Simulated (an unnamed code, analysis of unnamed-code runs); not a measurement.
# A hop of Lu in SrMg2Sb2 (P-3m1), charge −1, part 2 of 3

Aim: the barrier of one jump in SrMg2Sb2 (P-3m1) at charge −1: Lu_Mg exchanging with V_Mg. The model is a cell of 40 host atoms with 1 site emptied and Lu put on another atom's site; Lu is the atom that moves.

unnamed code; plane-wave PAW DFT, PBEsol; nudged elastic band between two relaxed defect structures at fixed charge in a uniform background.

So far: Starting point; Relaxation of the start point, charge −1.

**3. Relaxation of the end point, charge −1**

Level of this step: plane-wave PAW DFT, PBEsol; relaxation of all atoms of a defect supercell at fixed charge in a uniform background (unnamed code).

The end point is relaxed in the same cell; its occupations differ from the start's, which matters only where levels are partly filled. Atoms more than 3.2 Å from the middle of the hop start where the first relaxation left them, the nearer ones on or close to their ideal places, with small random displacements. A width of 0.01 eV lets levels that lie close at the Fermi energy share an electron.

A first try with fixed occupations did not converge, so this run has a small smearing.

qm1.end_smeared/input.yaml

```yaml
crystal:
  lattice:
    - [9.39231078, 0.0, 0.0]
    - [-4.69615539, 8.13397974, 0.0]
    - [0.0, 0.0, 15.49729781]
  atoms:
    - { symbol: Sr, position: [-0.00118705, -0.00300123, -0.00270916] }
    - { symbol: Mg, position: [0.33237301, 0.16802399, 0.18989284] }
[... 4 atom lines left out ...]
    - { symbol: Mg, position: [0.32346346, 0.15973773, 0.67688995] }
    - { symbol: Lu, position: [0.333333, 0.666667, 0.685868] }
    - { symbol: Sb, position: [0.16666667, 0.33333333, 0.62697103] }
    - { symbol: Sb, position: [0.32912296, 0.16848271, 0.86185059] }
[... 6 atom lines left out ...]
    - { symbol: Mg, position: [0.1731439, 0.81732755, 0.80433803] }
    - { symbol: Sb, position: [0.16286871, 0.83288026, 0.6222404] }
    - { symbol: Sb, position: [0.33333333, 0.66666667, 0.87302897] }
[... 6 atom lines left out ...]
    - { symbol: Mg, position: [0.83621394, 0.15979257, 0.67697811] }
[... 2 atom lines left out ...]
    - { symbol: Sb, position: [0.8393333, 0.16863855, 0.86198163] }
[... 5 atom lines left out ...]
    - { symbol: Sr, position: [0.49651517, 0.50514357, 0.5036914] }
[... 1 atom line left out ...]
    - { symbol: Mg, position: [0.64456387, 0.81751877, 0.80458873] }
    - { symbol: Sb, position: [0.66979205, 0.83281061, 0.62255962] }
    - { symbol: Sb, position: [0.83090252, 0.66143375, 0.86933773] }
total_charge: -1
basis:
  ecutwfc: 420
  xc_grid: 2
hamiltonian:
  xc: pbesol
kpoints:
  mp_grid: { grid: [1, 1, 1] }
scf:
  occupations: { method: fermi_dirac, width: 0.01 }
  max_iter: 150
output:
  forces: true
relax:
  f_tol: 0.015
  max_steps: 70
  random_displacement: { amplitude: 0.01, seed: 1728 }
```

Run with:

```sh
$ dft run input.yaml --threads 4 --pin off --max-ram 7536MiB --backend cpu --events-out ev --progress --plain --runs-dir out
```

Numbers of over 12 decimals in the logs are rounded to 6 here.

Output:

```text
[...]
Crystal: 39 atoms, lattice volume = 1183.945 Å³
Basis set: ecut = 420 eV, 23175 PW (Γ), exchange–correlation on 128×128×216 points (8 copies of the dense FFT grid, shifted against one another)
Bands: 292, of which v1, the nominal top of the filled ones, is band 243 counted from 1 (242 counted from 0)
Symmetry: 1 space group operations
k-points: 1
[...]
SCF iter   1: F=—  HF=-171858.550564 eV  |F-HF|=—  |Δ(HF+E_count)|=         —  Δρ=7.66e-3  dr2=8.66e-1  ethr=1.77e-3  ⟨swp⟩=10.0  Hψ=1475  notcnv=0  defer=18
[...]
SCF iter  13: F=-171858.261396 eV  HF=-171858.261398 eV  |F-HF|=2.44e-6  |Δ(HF+E_count)|=   4.57e-7  Δρ=7.91e-6  dr2=2.95e-6  ethr=1.16e-9  ⟨swp⟩=5.0  Hψ=1166  notcnv=0
SCF 1 converged in 13 iterations: F = -171858.261396 eV  dr2 = 2.95e-6
[...]
- { symbol: Sb, position: [0.171194, 0.831126, 0.634888] }
    - { symbol: Sb, position: [0.332655, 0.665472, 0.874619] }
    - { symbol: Sr, position: [0.501077, 0.002478, -0.005275] }
    - { symbol: Mg, position: [0.832320, 0.163785, 0.184168] }
    - { symbol: Mg, position: [0.663917, 0.327962, 0.308867] }
[...]
- { symbol: Sr, position: [0.501119, 0.002344, 0.499393] }
    - { symbol: Mg, position: [0.855567, 0.182541, 0.691548] }
    - { symbol: Mg, position: [0.662432, 0.325117, 0.815162] }
[...]
- { symbol: Sr, position: [0.491385, 0.494903, -0.007348] }
    - { symbol: Mg, position: [0.833426, 0.667122, 0.178074] }
    - { symbol: Mg, position: [0.664032, 0.832321, 0.306177] }
    - { symbol: Sb, position: [0.668103, 0.833352, 0.122539] }
    - { symbol: Sb, position: [0.832432, 0.665073, 0.363682] }
    - { symbol: Sr, position: [0.508890, 0.499418, 0.494918] }
    - { symbol: Mg, position: [0.833120, 0.666398, 0.691304] }
    - { symbol: Mg, position: [0.663593, 0.840139, 0.819643] }
    - { symbol: Sb, position: [0.659837, 0.831164, 0.634907] }
    - { symbol: Sb, position: [0.834534, 0.669147, 0.875275] }
[key lines of the parts left out:]
SCF converged after 2 iterations
Free energy (F): -171859.837667 eV
Fermi energy:    7.566069 eV
```

The job ended after 65 s (4 threads of Intel Xeon Platinum 8175M at 2.50GHz (Skylake/Cascade Lake), shared host; peak memory 1.5 GiB).

Step by step:

| step | energy less that of the first step (eV) | largest force component (eV/Å) |
| --- | --- | --- |
| 1 | 0.0000 | 0.8506 |
| 2 | -1.1062 | 0.4795 |
| 3 | -1.4223 | 0.4648 |
| 4 | -1.3971 | 0.3295 |
| 5 | -1.5533 | 0.0994 |
| 6 | -1.5688 | 0.0475 |
| 7 | -1.5734 | 0.0475 |
| 8 | -1.5763 | 0.0131 |
| 9 | -1.5763 | 0.0131 |

Relaxation step 4 was tried and not accepted.

The atoms that moved most (Å, from the sites as typed, ahead of the random displacement, the mean shift of all atoms taken out):

| atom | dx | dy | dz | length |
| --- | --- | --- | --- | --- |
| Sb9 | 0.000 | -0.048 | -0.444 | 0.446 |
| Mg17 | -0.076 | 0.184 | 0.236 | 0.309 |
| Mg37 | 0.073 | 0.182 | 0.233 | 0.304 |
| Mg26 | 0.076 | 0.183 | 0.225 | 0.300 |
| Mg7 | -0.074 | 0.183 | 0.225 | 0.300 |
| Sb18 | 0.087 | -0.016 | 0.195 | 0.215 |
| Lu8 | 0.001 | -0.209 | 0.048 | 0.214 |
| Sb38 | -0.085 | -0.015 | 0.191 | 0.209 |

Neighbours of Lu8 at the end:

| atom | distance (Å) |
| --- | --- |
| Sb19 | 2.883 |
| Sb38 | 2.890 |
| Sb18 | 2.891 |
| Sb9 | 2.912 |
| Mg37 | 3.457 |
| Mg17 | 3.457 |
| Sr35 | 4.038 |
| Sr16 | 4.039 |

This step gave:

```yaml
free_energy: -171859.8377 eV
r_m_s_move_of_the_farther_half_of_the_atoms: 0.07684 Å
largest_move_from_the_ideal_geometry_of_this_structure_a_common_shift_of_the_far_atoms_taken_out: 0.3843 Å
```

The relaxation gained 1.576 eV and ended with a largest force component of 0.013 eV/Å. The end lies within 1 meV of the start.

(Part 2 of 3 ends here.)

[Logs are printed without paths, hosts, clocks, repeated set-up lines and the standing remarks that a program may print on its own settings, such as how far it seeks lower states.]

[Hosts, paths, dates, database ids (printed as entryN), source tags and the programs' standing remarks are cut or masked in the printed files.]
